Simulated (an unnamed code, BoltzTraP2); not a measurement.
## Strain and the band edges of Cu2O (Cuprite)

What does a small strain do to the gap and valleys of Cu2O (Cuprite)?

Calculated with the unnamed code; DFT PBEsol, scalar-relativistic, plane waves, PAW.

The experiments to compare with:

For Cu2O, cuprite (literature value for bulk), “Importance of surface oxygen vacancies for ultrafast hot carrier relaxation and transport in Cu2O” (2021, arxiv:2103.03167) quotes earlier work: band gap (direct band gap, experimental column) 2.17 eV; effective mass (electron mass at CBM (Gamma), isotropic) 0.99 m0 [A second experimental value, 0.98, is listed beside it].

The database entry behind the starting cell differs from later determinations by our own check (0.1 to 0.3 % short, probably kX units), so it need not match the best structure at ambient conditions.

## (1) Starting point

Symmetry: Pn-3m, No. 224, cubic system. The conventional cell has a = 4.260 Å, b = 4.260 Å, c = 4.260 Å, α = 90.00°, β = 90.00°, γ = 90.00°. Nearest to Cu lie 2 O at 1.84 Å. Nearest to O lie 4 Cu at 1.84 Å. Farther neighbours and most contacts between anions are not listed.

## (2) Run at the given cell

The cell keeps its given size, so that the results do not carry the functional's error in volume. Symmetry or small forces leave the ions in place.

File input.yaml:

```yaml
crystal:
  lattice:
    - [4.26, 0.0, 0.0]
    - [0.0, 4.26, 0.0]
    - [0.0, 0.0, 4.26]
  atoms:
    - { symbol: Cu, position: [0.25, 0.25, 0.25] }
    - { symbol: Cu, position: [0.25, 0.75, 0.75] }
    - { symbol: Cu, position: [0.75, 0.75, 0.25] }
    - { symbol: Cu, position: [0.75, 0.25, 0.75] }
    - { symbol: O, position: [0.0, 0.0, 0.0] }
    - { symbol: O, position: [0.5, 0.5, 0.5] }
kpoints:
  mp_grid: { grid: [8, 8, 8] }
hamiltonian:
  xc: pbesol
scf:
  occupations: { method: gaussian, width: 0.02 }
output:
  forces: true
  stress: true
  eigenvalues: true
  populations: true
```

Launch:

```bash
> dft run input.yaml --threads 4 --pin off --max-ram 16384MiB --backend cpu --events-out ev --progress --plain --runs-dir out
```

Numbers of over 12 decimals in the logs are rounded to 6 here.

The log of the run:

```text
Engine: dft, aarch64-unknown-linux-gnu
Pseudopotentials: kind: paw
Pseudopotential: Cu, paw, valence charge 19, recommended cutoff 420 eV (normal), Cu.paw
Pseudopotential: O, paw, valence charge 6, recommended cutoff 420 eV (normal), O.paw
Functional definition: PBEsol
  exchange = pbesol_x
  correlation = pbesol_c
Crystal: 6 atoms, lattice volume = 77.309 Å³
[...]
k-point 2: bands = [... 40 lower, 9.2802, 9.4441, 10.6749, 10.6749, 11.8516, 12.9010, 13.3723, 17.7453, ... 5 higher]
  k-point 34: bands = [... 40 lower, 9.8188, 10.2600, 10.2600, 10.2600, 13.1954, 13.1954, 13.1954, 15.6672, ... 5 higher]
--- Löwdin populations: 6 sites ---
  site symbol       q [e]
     0     Cu     18.4472
     1     Cu     18.4472
     2     Cu     18.4472
     3     Cu     18.4472
     4      O      6.9160
     5      O      6.9160
  spilling = 0.004311 (of n_electrons = 88.000000)
[key lines of the parts left out:]
SCF converged after 8 iterations
Free energy (F): -27473.924407 eV
Fermi energy:    11.076296 eV
P = ⅓ Tr σ = -3.2723 GPa (-32.723 kbar)
```

Wall time 2.3 s (4 threads of Arm Neoverse V2, shared host); peak memory 0.45 GiB; 8.6 s of CPU time.

Numbers from this step:

```yaml
free_energy: -27473.9244 eV
pressure: -3.272 GPa
energy_per_atom: -4578.9874 eV
volume_per_atom: 12.88 Å³
vbm_k: 0, 0, 0
cbm_k: 0, 0, 0
gap_on_the_ground_state_mesh: 0.4982 eV
direct_gap_on_the_ground_state_mesh: 0.4982 eV
```

At this level the gap is 0.50 eV on the k-mesh of the self-consistent run, which can miss the band edges.

## (3) Effective masses

The curvature is taken from levels at small steps around each extremum, in 13 directions and at two step lengths.

input.yaml, the sections that differ from step 2:

```yaml
scf:
  occupations: { method: gaussian, width: 0.01 }
  n_extra_bands: 12
output:
  eigenvalues: true
  eigenstates:
    kpoints:
      - [0.0, 0.0, 0.0]
      - [0.005424, 0.0, 0.0]
      - [0.0, 0.005424, 0.0]
      - [0.0, 0.0, 0.005424]
      - [0.003835348, 0.003835348, 0.0]
      - [0.003835348, -0.003835348, 0.0]
      - [0.003835348, 0.0, 0.003835348]
      - [0.003835348, 0.0, -0.003835348]
      [... 151 more points cut here ...]
checkpoint:
  read: start.run
  write: ck
  compress: false
  write_wavefunctions: false
  write_every: 100000
# crystal, kpoints, hamiltonian: as in step 2
```

The log of the run:

```text
Warning: checkpoint.read: basis.xc_grid differs: saved 2, current 1 (points along each axis for each point of the dense box; where the key is left out runs that use forces, runs that use the stress, dielectric runs by a finite field, finite-displacement phonons, runs of phonons.displacement_patterns under a GGA or a meta-GGA, phonons by method: dfpt, dielectric runs by the response, runs on support functions, runs on [...]
[...]
--- Band table (eV; the first three rows and the last of 35) ---
  k-point 0: bands = [... 40 lower, 9.2783, 10.8267, 10.8267, 10.8267, 11.3249, 11.9741, 11.9741, 18.6929, ... 8 higher]
  k-point 1: bands = [... 40 lower, 9.2628, 10.2216, 10.7874, 10.7874, 11.4615, 12.2315, 12.6229, 18.3580, ... 8 higher]
  k-point 2: bands = [... 40 lower, 9.2802, 9.4440, 10.6748, 10.6748, 11.8516, 12.9010, 13.3723, 17.7453, ... 8 higher]
  k-point 34: bands = [... 40 lower, 9.8188, 10.2599, 10.2599, 10.2599, 13.1954, 13.1954, 13.1954, 15.6672, ... 8 higher]
[key lines of the parts left out:]
SCF converged after 2 iterations
Free energy (F): -27473.924413 eV
Fermi energy:    11.075928 eV
```

Wall time 7.3 s (4 threads); peak memory 0.57 GiB; 28 s of CPU time.

This step gave:

```yaml
gap: 0.4982 eV
least_direct_gap_at_the_extrema: 0.4982 eV
```

Principal masses from central differences at 0.008 and 0.03 1/Å; none where several bands meet, where no mass tensor could be fitted or where the gap at the point is too small for a parabola. Band extrema:

| band | point | k1 | k2 | k3 | valleys in the zone | degeneracy | E - E_VBM (eV) | direct gap there (eV) | m1 (m_e) | m2 (m_e) | m3 (m_e) | DOS mass of one valley (m_e) | conductivity mass (m_e) | non-parabolicity (1/eV) |
| --- | --- | --- | --- | --- | --- | --- | --- | --- | --- | --- | --- | --- | --- | --- |
| conduction | Γ | 0 | 0 | 0 | 1 | 1 | 0.4982 | 0.4982 | 0.94 | 0.94 | 0.94 | 0.94 | 0.94 | - |
| valence | Γ | 0 | 0 | 0 | 1 | 3 | 0 | 0.4982 | - | - | - | - | - | - |
| valence | R | -0.5 | -0.5 | -0.5 | 1 | 3 | -0.5668 | 2.936 | - | - | - | - | - | - |

The refined gap is 0.498 eV, within a few meV of the value on the ground-state mesh. The valence top is threefold here, which spin–orbit coupling would split.

## (4) Strained cell: uniform, +0.5 %

Uniform scaling of the cell gives the volume potentials and the stiffness against it.

The cell differs from the one that the last finished run ended in (a 4.260 → 4.281 Å, b 4.260 → 4.281 Å, c 4.260 → 4.281 Å).

File input.yaml:

```yaml
crystal:
  lattice:
    - [4.2813, 0.0, 0.0]
    - [0.0, 4.2813, 0.0]
    - [0.0, 0.0, 4.2813]
  atoms:
    - { symbol: Cu, position: [0.25, 0.25, 0.25] }
    - { symbol: Cu, position: [0.25, 0.75, 0.75] }
    - { symbol: Cu, position: [0.75, 0.75, 0.25] }
    - { symbol: Cu, position: [0.75, 0.25, 0.75] }
    - { symbol: O, position: [0.0, 0.0, 0.0] }
    - { symbol: O, position: [0.5, 0.5, 0.5] }
kpoints:
  mp_grid: { grid: [6, 6, 6] }
hamiltonian:
  xc: pbesol
scf:
  occupations: { method: gaussian, width: 0.01 }
  n_extra_bands: 10
output:
  forces: true
  stress: true
  eigenvalues: true
  eigenstates: { kpoints: [[0.0, 0.0, 0.0], [0.0, 0.0, 0.0]] }
  write_potential: true
  volumetric_format: npy
```

The log of the run:

```text
[...]
Crystal: 6 atoms, lattice volume = 78.474 Å³
Basis set: ecut = 420 eV, 1551 PW (Γ), exchange–correlation on 60×60×60 points (8 copies of the dense FFT grid, shifted against one another)
Bands: 54, of which v1, the nominal top of the filled ones, is band 44 counted from 1 (43 counted from 0)
Symmetry: 48 space group operations
[...]
k-points: 20 of 216
[...]
k-point 0: bands = [... 40 lower, 9.0547, 10.5687, 10.5687, 10.5687, 11.0335, 11.7666, 11.7666, 18.3443, ... 6 higher]
  k-point 1: bands = [... 40 lower, 9.0310, 9.7188, 10.5011, 10.5011, 11.2735, 12.2004, 12.6690, 17.8787, ... 6 higher]
  k-point 2: bands = [... 40 lower, 9.1977, 9.1977, 10.3191, 10.3191, 11.9262, 13.2525, 13.2700, 16.4981, ... 6 higher]
  k-point 19: bands = [... 40 lower, 9.5750, 10.0141, 10.0141, 10.0141, 12.9597, 12.9597, 12.9597, 15.3565, ... 6 higher]
[key lines of the parts left out:]
SCF converged after 8 iterations
Free energy (F): -27473.893132 eV
Fermi energy:    10.801225 eV
P = ⅓ Tr σ = -4.9128 GPa (-49.128 kbar)
```

It took 1.7 s on 4 threads; peak memory 0.42 GiB.

From the run's Fermi level; bands 1 to 44 are filled. Levels at the listed points:

| k1 | k2 | k3 | band 42 (eV) | band 43 (eV) | band 44 (eV) | band 45 (eV) | band 46 (eV) | band 47 (eV) |
| --- | --- | --- | --- | --- | --- | --- | --- | --- |
| 0 | 0 | 0 | -0.2325 | -0.2325 | -0.2325 | 0.2323 | 0.9654 | 0.9654 |
| 0 | 0 | 0 | -0.2325 | -0.2325 | -0.2325 | 0.2323 | 0.9654 | 0.9654 |

The pressure is -4.91 GPa.

The run ends at a pressure of -4.91 GPa.

## (5) Strained cell: uniform, -0.5 %

The opposite sign, so that central differences cancel the even orders.

The cell differs from the one that the last finished run ended in (a 4.281 → 4.239 Å, b 4.281 → 4.239 Å, c 4.281 → 4.239 Å).

Changes to input.yaml since step 4:

```diff
@@ -2,5 +2,5 @@
   lattice:
-    - [4.2813, 0.0, 0.0]
-    - [0.0, 4.2813, 0.0]
-    - [0.0, 0.0, 4.2813]
+    - [4.2387, 0.0, 0.0]
+    - [0.0, 4.2387, 0.0]
+    - [0.0, 0.0, 4.2387]
   atoms:
```

The log of the run:

```text
[...]
Crystal: 6 atoms, lattice volume = 76.155 Å³
Basis set: ecut = 420 eV, 1503 PW (Γ), exchange–correlation on 60×60×60 points (8 copies of the dense FFT grid, shifted against one another)
Bands: 54, of which v1, the nominal top of the filled ones, is band 44 counted from 1 (43 counted from 0)
Symmetry: 48 space group operations
[...]
k-points: 20 of 216
[...]
k-point 0: bands = [... 40 lower, 9.5080, 11.0924, 11.0924, 11.0924, 11.6254, 12.1857, 12.1857, 19.0482, ... 6 higher]
  k-point 1: bands = [... 40 lower, 9.4827, 10.1769, 11.0214, 11.0214, 11.8668, 12.6388, 13.1667, 18.5577, ... 6 higher]
  k-point 2: bands = [... 40 lower, 9.6572, 9.6572, 10.8308, 10.8308, 12.5226, 13.7435, 13.8185, 17.0472, ... 6 higher]
  k-point 19: bands = [... 40 lower, 10.0704, 10.5127, 10.5127, 10.5127, 13.4363, 13.4363, 13.4363, 15.9850, ... 6 higher]
[key lines of the parts left out:]
SCF converged after 8 iterations
Free energy (F): -27473.940283 eV
Fermi energy:    11.358960 eV
P = ⅓ Tr σ = -1.4533 GPa (-14.533 kbar)
```

It took 1.7 s on 4 threads; peak memory 0.42 GiB.

From the run's Fermi level; bands 1 to 44 are filled. Levels at the listed points:

| k1 | k2 | k3 | band 42 (eV) | band 43 (eV) | band 44 (eV) | band 45 (eV) | band 46 (eV) | band 47 (eV) |
| --- | --- | --- | --- | --- | --- | --- | --- | --- |
| 0 | 0 | 0 | -0.2666 | -0.2666 | -0.2666 | 0.2664 | 0.8268 | 0.8268 |
| 0 | 0 | 0 | -0.2666 | -0.2666 | -0.2666 | 0.2664 | 0.8268 | 0.8268 |

The pressure is -1.45 GPa.

The run ends at a pressure of -1.45 GPa.

## (6) Strained cell: along z, +0.5 %

A stretch along z lowers the symmetry: it can split degenerate edges and shift valleys on the z axis against those on x and y.

The cell differs from the one that the last finished run ended in (a 4.239 → 4.260 Å, b 4.239 → 4.260 Å, c 4.239 → 4.281 Å).

Changes to input.yaml since step 5:

```diff
@@ -2,5 +2,5 @@
   lattice:
-    - [4.2387, 0.0, 0.0]
-    - [0.0, 4.2387, 0.0]
-    - [0.0, 0.0, 4.2387]
+    - [4.26, 0.0, 0.0]
+    - [0.0, 4.26, 0.0]
+    - [0.0, 0.0, 4.2813]
   atoms:
```

The log of the run:

```text
[...]
Crystal: 6 atoms, lattice volume = 77.695 Å³
Basis set: ecut = 420 eV, 1511 PW (Γ), exchange–correlation on 60×60×60 points (8 copies of the dense FFT grid, shifted against one another)
Bands: 54, of which v1, the nominal top of the filled ones, is band 44 counted from 1 (43 counted from 0)
Symmetry: 16 space group operations
[...]
k-points: 40 of 216
[...]
k-point 0: bands = [... 40 lower, 9.2055, 10.7327, 10.7452, 10.7452, 11.2279, 11.8825, 11.9269, 18.5292, ... 6 higher]
  k-point 1: bands = [... 40 lower, 9.1815, 9.8597, 10.6764, 10.6764, 11.4682, 12.3627, 12.8146, 18.0666, ... 6 higher]
  k-point 2: bands = [... 40 lower, 9.3487, 9.3487, 10.4915, 10.4915, 12.1213, 13.4291, 13.4362, 16.6695, ... 6 higher]
  k-point 39: bands = [... 40 lower, 9.7379, 10.1769, 10.1769, 10.1809, 13.0961, 13.1268, 13.1268, 15.5576, ... 6 higher]
[key lines of the parts left out:]
SCF converged after 8 iterations
Free energy (F): -27473.914476 eV
Fermi energy:    10.986612 eV
P = ⅓ Tr σ = -3.8197 GPa (-38.197 kbar)
```

It took 2.9 s on 4 threads; peak memory 0.46 GiB.

From the run's Fermi level; bands 1 to 44 are filled. Levels at the listed points:

| k1 | k2 | k3 | band 42 (eV) | band 43 (eV) | band 44 (eV) | band 45 (eV) | band 46 (eV) | band 47 (eV) |
| --- | --- | --- | --- | --- | --- | --- | --- | --- |
| 0 | 0 | 0 | -0.2539 | -0.2414 | -0.2414 | 0.2413 | 0.8959 | 0.9403 |
| 0 | 0 | 0 | -0.2539 | -0.2414 | -0.2414 | 0.2413 | 0.8959 | 0.9403 |

The run ends at a pressure of -3.82 GPa.

## (7) Strained cell: along z, -0.5 %

The same strain reversed: the difference of the two runs gives the linear term.

The cell differs from the one that the last finished run ended in (c 4.281 → 4.239 Å).

Changes to input.yaml since step 6:

```diff
@@ -4,3 +4,3 @@
     - [0.0, 4.26, 0.0]
-    - [0.0, 0.0, 4.2813]
+    - [0.0, 0.0, 4.2387]
   atoms:
```

The log of the run:

```text
[...]
Crystal: 6 atoms, lattice volume = 76.922 Å³
Basis set: ecut = 420 eV, 1503 PW (Γ), exchange–correlation on 60×60×60 points (8 copies of the dense FFT grid, shifted against one another)
Bands: 54, of which v1, the nominal top of the filled ones, is band 44 counted from 1 (43 counted from 0)
Symmetry: 16 space group operations
[...]
k-points: 40 of 216
[...]
k-point 0: bands = [... 40 lower, 9.3581, 10.9114, 10.9114, 10.9239, 11.4252, 12.0218, 12.0670, 18.7872, ... 6 higher]
  k-point 1: bands = [... 40 lower, 9.3285, 10.0328, 10.8416, 10.8416, 11.6663, 12.4726, 13.0169, 18.3648, ... 6 higher]
  k-point 2: bands = [... 40 lower, 9.5023, 9.5023, 10.6537, 10.6537, 12.3219, 13.5732, 13.6372, 16.8715, ... 6 higher]
  k-point 39: bands = [... 40 lower, 9.9031, 10.3417, 10.3459, 10.3459, 13.2651, 13.2651, 13.2963, 15.7702, ... 6 higher]
[key lines of the parts left out:]
SCF converged after 8 iterations
Free energy (F): -27473.930180 eV
Fermi energy:    11.174514 eV
P = ⅓ Tr σ = -2.6672 GPa (-26.672 kbar)
```

Wall time 3.4 s (4 threads); peak memory 0.46 GiB.

From the run's Fermi level; bands 1 to 44 are filled. Levels at the listed points:

| k1 | k2 | k3 | band 42 (eV) | band 43 (eV) | band 44 (eV) | band 45 (eV) | band 46 (eV) | band 47 (eV) |
| --- | --- | --- | --- | --- | --- | --- | --- | --- |
| 0 | 0 | 0 | -0.2631 | -0.2631 | -0.2507 | 0.2507 | 0.8473 | 0.8925 |
| 0 | 0 | 0 | -0.2631 | -0.2631 | -0.2507 | 0.2507 | 0.8473 | 0.8925 |

The run ends at a pressure of -2.67 GPa.

## (8) Strained cell: shear along [111], +0.5 %

A shear along [111] gives the trigonal potential and C44. The ions follow it, since the sublattices can shift against each other.

The cell differs from the one that the last finished run ended in (c 4.239 → 4.260 Å, α 90.0 → 89.4°, β 90.0 → 89.4°, γ 90.0 → 89.4°).

Changes to input.yaml since step 7:

```diff
@@ -2,5 +2,5 @@
   lattice:
-    - [4.26, 0.0, 0.0]
-    - [0.0, 4.26, 0.0]
-    - [0.0, 0.0, 4.2387]
+    - [4.26, 0.0213, 0.0213]
+    - [0.0213, 4.26, 0.0213]
+    - [0.0213, 0.0213, 4.26]
   atoms:
@@ -26 +26,5 @@
   volumetric_format: npy
+relax:
+  adjacent_minimum: "off"
+  f_tol: 0.002
+  max_steps: 30
```

The log of the run:

```text
[...]
F+E_penalty+E_count = -27473.92267663 eV   max|allowed force component| = 3.266e-7 eV/Å
  atoms:
    - { symbol: Cu, position: [0.250000, 0.250000, 0.250000] }
    - { symbol: Cu, position: [0.250000, 0.750000, 0.750000] }
    - { symbol: Cu, position: [0.750000, 0.750000, 0.25] }
    - { symbol: Cu, position: [0.750000, 0.250000, 0.750000] }
    - { symbol: O, position: [0.00223556, 0.00223556, 0.00223556] }
    - { symbol: O, position: [0.497764, 0.497764, 0.497764] }
[key lines of the parts left out:]
SCF converged after 6 iterations
Free energy (F): -27473.922677 eV
Fermi energy:    11.084356 eV
P = ⅓ Tr σ = -3.2612 GPa (-32.612 kbar)
```

The job ended after 10 s (4 threads; peak memory 0.46 GiB; 38 s of CPU time).

From the run's Fermi level; bands 1 to 44 are filled. Levels at the listed points:

| k1 | k2 | k3 | band 42 (eV) | band 43 (eV) | band 44 (eV) | band 45 (eV) | band 46 (eV) | band 47 (eV) |
| --- | --- | --- | --- | --- | --- | --- | --- | --- |
| 0 | 0 | 0 | -0.2622 | -0.2622 | -0.2424 | 0.2424 | 0.8914 | 0.8914 |
| 0 | 0 | 0 | -0.2622 | -0.2622 | -0.2424 | 0.2424 | 0.8914 | 0.8914 |

(Part 1 of 2 ends here.)

[Launcher and loader lines and one remark on files are left out of these logs.]

[Logs are printed without paths, hosts, clocks, repeated set-up lines and the standing remarks that a program may print on its own settings, such as how far it seeks lower states.]

[Hosts, paths, dates, database ids (printed as entryN), source tags and the programs' standing remarks are cut or masked in the printed files.]
